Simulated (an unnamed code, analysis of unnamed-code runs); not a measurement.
**P_i in KPF6 (R-3): configuration coordinates (+2/+1)**

How strongly does a change of charge at P_i couple to the lattice of KPF6 (R-3)? We take a cell of 64 host atoms with 1 P put in, with the states relaxed beforehand.

Calculated with the unnamed code; plane-wave PAW DFT, PBEsol; two charge states of a defect supercell on the line between their minima, with what follows for optical transitions and capture.

## 1. The starting structure

The cell holds 65 atoms: 8 K, 9 P and 48 F. Cell: a = 9.659 Å, b = 9.659 Å, c = 9.659 Å, α = 98.2°, β = 98.2°, γ = 98.2°. It derives from KPF6 (space group R-3). Nearest the centre at fractional (0.475, 0.191, 0.326): P65 at 1.20 Å, F36 at 1.56 Å, F7 at 2.06 Å, F8 at 2.32 Å, F37 at 2.42 Å, P42 at 2.56 Å, F14 at 2.67 Å, K1 at 2.88 Å. The cell carries charge +1.

The host's dielectric constants go in as inputs: (1.89, 1.89, 1.92) for the electrons alone, (7.50, 7.50, 5.15) with the ions, from a response run on this crystal (DFPT, PBEsol) at that run's own cell.

The cell's shortest repeat is 9.7 Å.

## 2. Charge +1 at its own minimum

This point is the zero of the line: the relaxed structure of the state that holds the electron.

Contents of cc2.qp1.l0/input.yaml:

```yaml
crystal:
  lattice:
    - [7.29980808, 4.21454616, 4.71586217]
    - [-7.29980808, 4.21454616, 4.71586217]
    - [0.0, -8.42909232, 4.71586217]
  atoms:
    - { symbol: K, position: [0.19212954616, 0.25596061181, 0.28896677786] }
    - { symbol: P, position: [0.00905559724, -0.02092796546, 0.00579546308] }
    - { symbol: F, position: [0.14330643705, 0.44896784702, 0.09920664539] }
    - { symbol: F, position: [0.09845886466, 0.14294624075, 0.49080165628] }
    - { symbol: F, position: [0.0157708764, 0.41740876294, 0.3555938486] }
    - { symbol: F, position: [0.43342811246, 0.36616003831, 0.0962491226] }
    - { symbol: F, position: [0.34609573304, 0.03163334197, 0.38932344057] }
    - { symbol: F, position: [0.42466381474, 0.07514606421, 0.0928156992] }
    - { symbol: K, position: [0.24797861877, 0.23233132554, 0.76807803623] }
    - { symbol: P, position: [-0.00725950449, 0.00489189645, 0.51648762828] }
    - { symbol: F, position: [0.11467828176, 0.46196879006, 0.59176313291] }
    - { symbol: F, position: [0.11824279963, 0.11374110041, 0.98088056876] }
    - { symbol: F, position: [0.0487369301, 0.3851845647, 0.86141842396] }
    - { symbol: F, position: [0.39768669704, 0.37329351569, 0.52345050286] }
    - { symbol: F, position: [0.38120275811, 0.0049300277, 0.85279761862] }
    - { symbol: F, position: [0.45358118192, 0.12172803007, 0.6194522614] }
    - { symbol: K, position: [0.24019081573, 0.74657689499, 0.25750898466] }
    - { symbol: P, position: [0.01166741889, 0.4882397943, -0.00497232077] }
    - { symbol: F, position: [0.13699223833, 0.92909777486, 0.10263802996] }
    - { symbol: F, position: [0.09435218915, 0.64649046703, 0.47015559895] }
    - { symbol: F, position: [0.03260050415, 0.90938900447, 0.38030244606] }
    - { symbol: F, position: [0.40241932806, 0.84046730618, -0.00029468742] }
    - { symbol: F, position: [0.36434218863, 0.55038459818, 0.39734557066] }
    - { symbol: F, position: [0.49392304279, 0.61517744063, 0.13591580352] }
    - { symbol: K, position: [0.22947533932, 0.74350933886, 0.74437080614] }
    - { symbol: P, position: [-0.01575971162, 0.51298805772, 0.49799711049] }
    - { symbol: F, position: [0.12322351915, 0.96352403468, 0.61866837231] }
    - { symbol: F, position: [0.11683706217, 0.62098902721, 0.96077131609] }
    - { symbol: F, position: [0.04005242409, 0.88285536535, 0.86543822609] }
    - { symbol: F, position: [0.39233656736, 0.87891905999, 0.5442726542] }
    - { symbol: F, position: [0.37237304765, 0.50192757942, 0.92270183567] }
    - { symbol: F, position: [0.42550521643, 0.6032131627, 0.64334422184] }
    - { symbol: K, position: [0.79907907719, 0.22774949037, 0.22452815735] }
    - { symbol: P, position: [0.50388020714, -0.02027688988, -0.02459951893] }
    - { symbol: F, position: [0.6687818956, 0.48701716478, 0.10773208273] }
    - { symbol: F, position: [0.58126972185, 0.13970275056, 0.43786022987] }
    - { symbol: F, position: [0.56342312949, 0.44345207319, 0.37958848131] }
    - { symbol: F, position: [0.90668310974, 0.3531701583, 0.02813118014] }
    - { symbol: F, position: [0.86273307822, 0.04758846569, 0.41281854515] }
    - { symbol: F, position: [0.97606585433, 0.07462045026, 0.14780867206] }
    - { symbol: K, position: [0.75282431348, 0.25481233879, 0.73662202082] }
    - { symbol: P, position: [0.48597608813, 0.00801181259, 0.49214686896] }
    - { symbol: F, position: [0.61838028142, 0.48942428302, 0.62447465562] }
    - { symbol: F, position: [0.60186757821, 0.12396984902, 0.95814294699] }
    - { symbol: F, position: [0.54686464818, 0.37516458763, 0.893431418] }
    - { symbol: F, position: [0.87556701604, 0.37816397075, 0.52361108859] }
    - { symbol: F, position: [0.87959504782, 0.03008635023, 0.91101404934] }
    - { symbol: F, position: [0.95300300618, 0.10200741696, 0.65186238256] }
    - { symbol: K, position: [0.75796217918, 0.76852429941, 0.26162691909] }
    - { symbol: P, position: [0.52659659051, 0.50385903932, 0.00937936229] }
    - { symbol: F, position: [0.62221998633, 0.96119484743, 0.10515213691] }
    - { symbol: F, position: [0.586170887, 0.66848970709, 0.49946921946] }
    - { symbol: F, position: [0.52086501956, 0.89789140125, 0.36291985342] }
    - { symbol: F, position: [0.89816824344, 0.84589574579, 0.03322798463] }
    - { symbol: F, position: [0.85559982329, 0.56377280286, 0.40271936155] }
    - { symbol: F, position: [0.97443435389, 0.58982766555, 0.12842310202] }
    - { symbol: K, position: [0.76681642453, 0.75513234015, 0.75165685182] }
    - { symbol: P, position: [0.4889915222, 0.52396467368, 0.51603314916] }
    - { symbol: F, position: [0.62737205091, 0.98692838543, 0.59356246839] }
    - { symbol: F, position: [0.60357030271, 0.62289873037, 0.93715644797] }
    - { symbol: F, position: [0.57242468479, 0.88700525439, 0.8609165158] }
    - { symbol: F, position: [0.88640347361, 0.86893144553, 0.54292331165] }
    - { symbol: F, position: [0.87915345706, 0.52547371427, 0.89133042284] }
    - { symbol: F, position: [0.95458780031, 0.60863895842, 0.63947558429] }
    - { symbol: P, position: [0.49446209682, 0.26469159946, 0.23750425702] }
  host:
    repeats: [2, 2, 2]
    atoms:
      - { symbol: K, position: [0.5, 0.5, 0.5] }
      - { symbol: P, position: [0.0, 0.0, 0.0] }
      # ... 6 more atoms of the perfect host
total_charge: 1
basis:
  ecutwfc: 420
  xc_grid: 2
hamiltonian:
  xc: pbesol
  pseudopotentials: { kind: paw, paw: { folder: soft_1 }, xc_functional: pbe }
kpoints:
  mp_grid: { grid: [1, 1, 1] }
scf:
  occupations: { method: fermi_dirac, width: 0.01 }
  max_iter: 80
output:
  forces: true
  charged_corrections:
    epsilon: [1.89, 1.89, 1.92]
    static_epsilon: [7.5, 7.5, 5.15]
    defect_position: [0.475497, 0.191254, 0.325764]
  eigenvalues: true
checkpoint:
  read: "../qp1.relax_smeared.run"
  write: "../cc2.qp1.l0.run"
  compress: false
  write_wavefunctions: false
  write_every: 100000
```

Launch:

```bash
dft run input.yaml --threads 4 --pin off --max-ram 11304MiB --backend cpu --events-out ev --progress --plain --runs-dir out
```

Numbers of over 12 decimals in the logs are rounded to 6 here.

The program printed:

```text
[... repeated set-up lines and file paths are left out, and long positions are rounded to six places ...]
Engine: dft, aarch64-unknown-linux-gnu
Pseudopotentials: kind: paw
Pseudopotential: K, paw, valence charge 9, recommended cutoff 420 eV (normal), soft_1/K.paw
Pseudopotential: P, paw, valence charge 5, recommended cutoff 420 eV (normal), soft_1/P.paw
Pseudopotential: F, paw, valence charge 7, recommended cutoff 420 eV (normal), soft_1/F.paw
Functional definition: PBEsol
  exchange = pbesol_x
  correlation = pbesol_c
Crystal: 65 atoms, lattice volume = 870.512 Å³
Basis set: ecut = 420 eV, 16965 PW (Γ), exchange–correlation on 144×144×144 points (8 copies of the dense FFT grid, shifted against one another)
Bands: 291, of which v1, the nominal top of the filled ones, is band 226 counted from 1 (225 counted from 0)
Symmetry: 1 space group operations
Space group: P1 (ITA 1), of the structure as read, at distance tolerance 9.5e-5 Å
k-points: 1
Non-local potential: K, projectors of the file, l = 0: 3, l = 1: 2, l = 2: 2
Non-local potential: P, projectors of the file, l = 0: 2, l = 1: 2, l = 2: 1
Non-local potential: F, projectors of the file, l = 0: 2, l = 1: 2, l = 2: 1
PAW form: soft (Blöchl's): semilocal exchange-correlation on the pseudo side does not see the compensation charge
PAW frozen core: K, regenerated for the run's functional, and the local potential with it (the file was generated under x = pbe(κ = 0.804, μ = 0.219515), c = pbe(β = 0.066725))
PAW frozen core: P, regenerated for the run's functional, and the local potential with it (the file was generated under x = pbe(κ = 0.804, μ = 0.219515), c = pbe(β = 0.066725))
PAW frozen core: F, regenerated for the run's functional, and the local potential with it (the file was generated under x = pbe(κ = 0.804, μ = 0.219515), c = pbe(β = 0.066725))
PAW one-centre angular grid: K, 110 points (default); XC on 64 Gauss nodes
PAW one-centre angular grid: P, 110 points (default); XC on 64 Gauss nodes
PAW one-centre angular grid: F, 110 points (default); XC on 64 Gauss nodes
Initial density: read from a saved state, or passed on in memory by an earlier SCF of this step, an earlier step, the calling program or the single point that the run made first
Initial wavefunctions: those read from a saved state, or passed on in memory by an earlier step or the calling program
Functional: x = pbesol(κ = 0.804, μ = 0.123457), c = pbesol(β = 0.046)
SCF iter   1: F=—  HF=-57257.243761 eV  |F-HF|=—  |Δ(HF+E_count)|=         —  Δρ=3.68e-6  dr2=6.68e-8  ethr=4.67e-11  ⟨swp⟩=4.0  Hψ=712  notcnv=0
preconditioner: auto → Resta (q_TF=auto, 2.446 Å⁻¹)  ε∞=2.9  [insulator: Δε(μ)=2.241 eV  Ē_g=19.671 eV  σ=0.010 eV  W_gap=1.00  n_scr=212 (ndim 8)  ℏωp=26.8 eV  f_vac=0.174  D(μ)=0.00/eV (n_scr^D=0)  ε∞_Penn≈2.9]
SCF iter   2: F=-57257.243761 eV  HF=-57257.243761 eV  |F-HF|=2.43e-8  |Δ(HF+E_count)|=   3.20e-8  Δρ=2.03e-6  dr2=2.88e-8  ethr=1.48e-11  ⟨swp⟩=4.0  Hψ=727  notcnv=0
SCF 1 converged in 2 iterations: F = -57257.243761 eV  dr2 = 2.88e-8
  greatest PAW one-centre occupation: 0.987 electrons in one spin orbital (limit 2), on the K atom at site 0 (counted from 0), in its partial waves of l = 0
SCF converged after 2 iterations
Free energy (F): -57257.243761 eV
Harris-Foulkes:  -57257.243761 eV  (|F-HF|=2.43e-8)
Internal energy: -57257.243761 eV  (E = F + TS)
E sigma→0 (E₀):  -57257.243761 eV
Fermi energy:    5.784996 eV
--- Per-component energies (eV) ---
  E_band       = -3405.058702
  E_kinetic    = 12243.699951
  E_local      = -38213.159880  (includes V_loc(G=0)·N_el)
  E_nonlocal   = 4554.288647
  E_hartree    = 14192.905226
  E_xc         = -5375.458397
  E_vxc        = -6582.201075  (∫ρ·V_xc dr)
  E_paw        = -20490.191134  (= ΣΔE_a)
  E_vpaw       = -3793.530751  (= ΣTr[D̂ρ^β])
  E_aug_tail   = 0.033944  (compensation charges beyond the density's cutoff)
  E_ewald      = -24172.677313
  E_core_change = 3.315195  (= ΣΔE_core)
  E_smearing   = -0.000000  (= −TS)
  E_closure    = 0.000000  (closes the sum)
  E_deformation_potential = 11.145157  (in the stress; not in F)
  Σ components = -57257.243761   (vs F -57257.243761, Δ=0.00e0)
--- Forces (eV/Å), atoms counted from 1 ---
  atom   1  K      0.00077699     0.00075223    -0.00012823
  atom   2  P      0.00172667     0.00270774     0.00035975
  [... 3 atoms left out ...]
  atom   6  F      0.00066707    -0.00077994     0.00241121
  atom   7  F      0.00177809    -0.00088242    -0.00201701
  atom   8  F     -0.00320011     0.00094857    -0.00033379
  [... 5 atoms left out ...]
  atom  14  F      0.00020081     0.00027934    -0.00003246
  [... 21 atoms left out ...]
  atom  36  F     -0.00131112     0.00166579     0.00088400
  atom  37  F      0.00195263    -0.00098801    -0.00100454
  [... 4 atoms left out ...]
  atom  42  P     -0.00119966     0.00102248     0.00317096
  [... 10 atoms left out ...]
  atom  53  F      0.00018427    -0.00159214    -0.00022133
  [... 11 atoms left out ...]
  atom  65  P     -0.00080748    -0.00035880    -0.00109955
  max |Σ_I F_I| component: 1.67e-4 eV/Å
--- Charged-cell corrections in eV (Makov–Payne, q = +1.000 e, ε = [1.890, 1.890, 1.920] of the electrons, [7.500, 7.500, 5.150] with the ions) ---
  F (periodic)     = -57257.243761  (uncorrected; the corrections below are reported, never added to it)
  E_corr1          = +1.130842  (monopole, q²α_M/2ε̄L, of the cell on which ε is isotropic)
  F Makov-Payne    = n/a  (the rows are of the electrons' constant alone; dft place-levels tells what screens the charge)
  no potential alignment in this run, which stands beside a crystal: run the host's input off dft write-host-input, and read the two finished runs by dft place-levels (neither reads a slab, a wire or a sheet, whose cell leaves a vacuum)
--- Band table (eV) ---
  k-point 0: bands = ["-24.7619", "-24.7250", "-24.6592", "-24.5704", [... 283 left out ...] "13.7339", "13.7645", "13.7822", "13.8070"]
```

It took 3.2 s on 4 threads of Arm Neoverse V2, shared host; peak memory 1 GiB; 12 s of CPU time.

## 3. Single points along the line

The two minima differ in many coordinates; the straight line between them reduces these to one, along which both energy curves can be drawn. Points beyond both ends test how harmonic the wells are.

Structures on the straight line R(λ) = R₀ + λ (R₁ − R₀), with the centre of mass held: λ = 0 is the minimum of charge +1, λ = 1 that of charge +2. Each run starts from a saved state.

One of them, charge +2, moment 1, at λ = -0.6:

The input cc2.qp2_M1.lm0.6/input.yaml repeats cc2.qp1.l0/input.yaml but for the atoms, which stand at λ = -0.6, and these sections:

```yaml
total_charge: 2
magnetization:
  spin_polarized: true
  initial_magnetization: 1
  spin_locking: { lock_magnetization: hard }
output:
  forces: true
  charged_corrections:
    epsilon: [1.89, 1.89, 1.92]
    static_epsilon: [7.5, 7.5, 5.15]
    defect_position: [0.475497, 0.191254, 0.325764]
checkpoint:
  read: "../qp2_M1.relax_smeared.run"
  write: "../cc2.qp2_M1.lm0.6.run"
  compress: false
  write_wavefunctions: false
  write_every: 100000
```

The program printed:

```text
[...]
Warning: checkpoint.read: the run can stay near the saved state's solution: 65 site(s) moved relative to the saved geometry (max |Δs| = 2.262e-1 fractional); [...]
[...]
Crystal: 65 atoms, lattice volume = 870.512 Å³
Basis set: ecut = 420 eV, 16965 PW (Γ), exchange–correlation on 144×144×144 points (8 copies of the dense FFT grid, shifted against one another)
[...]
atom  36  F      0.74352941    -1.91670029    -0.41691046
  atom  37  F     -1.80077526    -0.57019828    -3.02168914
  [... 4 atoms left out ...]
  atom  42  P      1.30168082    -1.58436280     0.71776621
  [... 10 atoms left out ...]
  atom  53  F     -1.47358965    -2.58280638     1.83269612
  [... 11 atoms left out ...]
  atom  65  P    337.74290410  -238.51298718    -5.89417854
  max |Σ_I F_I| component: 6.19e-5 eV/Å
[...]
--- Band table (eV) ---
[...]
[key lines of the parts left out:]
SCF converged after 13 iterations
Magnetization: 1.0000 μB (226.0000 up, 225.0000 down)
Free energy (F): -57157.790102 eV
Fermi energy:    2.911924 (↑ 2.911924, ↓ 2.578379) eV
```

Run time: 20 s. Hardware: 4 threads; peak memory 1.7 GiB.

One of them, charge +1, at λ = -0.6:

The input cc2.qp1.lm0.6/input.yaml has the atoms of cc2.qp2_M1.lm0.6/input.yaml; these sections differ:

```yaml
total_charge: 1
checkpoint:
  read: "../qp1.relax_smeared.run"
  write: "../cc2.qp1.lm0.6.run"
  compress: false
  write_wavefunctions: false
  write_every: 100000
```

Left out against it: magnetization.

The program printed:

```text
[...]
Crystal: 65 atoms, lattice volume = 870.512 Å³
Basis set: ecut = 420 eV, 16965 PW (Γ), exchange–correlation on 144×144×144 points (8 copies of the dense FFT grid, shifted against one another)
Bands: 291, of which v1, the nominal top of the filled ones, is band 226 counted from 1 (225 counted from 0)
Symmetry: 1 space group operations
[...]
k-points: 1
[...]
[... 19 atoms left out ...]
  atom  36  F      1.03285599    -2.48275198    -0.43053467
  atom  37  F     -2.17591751    -0.94402353    -2.67147427
  [... 4 atoms left out ...]
  atom  42  P      0.94150776    -0.76192233     0.93802074
  [... 10 atoms left out ...]
  atom  53  F     -1.35913905    -2.60940581     1.70114528
  [... 11 atoms left out ...]
  atom  65  P    338.58680277  -239.15009453    -6.32437230
  max |Σ_I F_I| component: 8.61e-5 eV/Å
[...]
--- Band table (eV) ---
[...]
[key lines of the parts left out:]
SCF converged after 18 iterations
Free energy (F): -57153.279245 eV
Fermi energy:    5.103315 eV
```

Run time: 9.4 s. Hardware: 4 threads; peak memory 1.1 GiB.

All points, each state counted from its own lowest energy (eV):

| λ | Q (amu½ Å) | charge +2, moment 1 | charge +1 |
| --- | --- | --- | --- |
| -0.6 | -15.603 | 104.0073 * | 103.9645 * |
| -0.3 | -7.802 | 7.9482 * | 7.1972 |
| 0 | 0.000 | 0.9773 | 0.0000 |
| 0.33 | 8.582 | 2.0647 | 1.8811 |
| 0.67 | 17.423 | 1.6513 | 2.7178 |
| 1 | 26.005 | 0.0000 | 1.7832 |
| 1.3 | 33.807 | 3.5014 | 5.3363 * |
| 1.6 | 41.608 | 17.8370 | 18.7237 |

A star marks a point that may lie on another electronic state: levels at the Fermi energy are partly filled, the spin density has changed much against the state's minimum, or the energy drops under the curve of the other points.

The 16 points took 3.4 min together, 9.6 s each at the median.

## 4. Analysis of the line

Each curve is fitted by a parabola E = ½ Ω² Q² through its own minimum; ħΩ is the phonon energy of the one effective mode and S = relaxation energy / ħΩ its Huang–Rhys factor.

Starred points are left out of the fits.

ΔQ = 26.005 amu½ Å, ΔR = 5.647 Å, so the mode's mass is 21.2 amu. Point groups read at 0.1 Å tolerance: 1 (lower state), 1 (upper state).

| state | ħΩ (meV) | relaxation energy (eV) | S | largest miss of the parabola (meV) |
| --- | --- | --- | --- | --- |
| charge +2, moment 1 | 9.0 | 0.977 | 108.79 | 15486.7 |
| charge +1 | 9.1 | 1.783 | 196.51 | 6597.8 |

The fit is rough: for the upper state it misses by up to 15487 meV, the two points next to the minimum give ħΩ = 18 meV, and relaxation energy and ΔQ alone give 3 meV; for the lower state it misses by up to 6598 meV, the two points next to the minimum give ħΩ = 23 meV, and relaxation energy and ΔQ alone give 5 meV.

Move from the lower to the upper state's minimum by atom:

| atom | x (Å) | y (Å) | z (Å) | size |
| --- | --- | --- | --- | --- |
| F53 | 0.94 | -1.11 | 0.76 | 1.64 |
| F59 | -0.11 | -1.26 | 0.42 | 1.34 |
| F36 | 0.93 | -0.77 | 0.55 | 1.33 |
| F8 | -0.68 | -0.88 | 0.65 | 1.28 |
| P65 | 0.51 | -1.14 | 0.28 | 1.28 |
| F7 | 1.14 | 0.07 | 0.22 | 1.16 |
| F37 | -0.05 | -0.17 | -0.99 | 1.01 |
| F40 | -0.61 | 0.79 | -0.06 | 1.00 |
| F52 | 0.92 | 0.04 | -0.33 | 0.97 |
| F22 | -0.42 | -0.68 | 0.44 | 0.91 |
| F61 | 0.32 | -0.83 | -0.06 | 0.89 |
| K1 | -0.25 | 0.83 | -0.16 | 0.88 |

(Continued in part 2 of 2.)

[Logs are printed without paths, hosts, clocks, repeated set-up lines and the standing remarks that a program may print on its own settings, such as how far it seeks lower states.]

[Hosts, paths, dates, database ids (printed as entryN), source tags and the programs' standing remarks are cut or masked in the printed files.]

[For some hosts the program warned that the k-mesh of the response run may be too coarse for force constants and the static dielectric constant; such warnings are not shown here.]
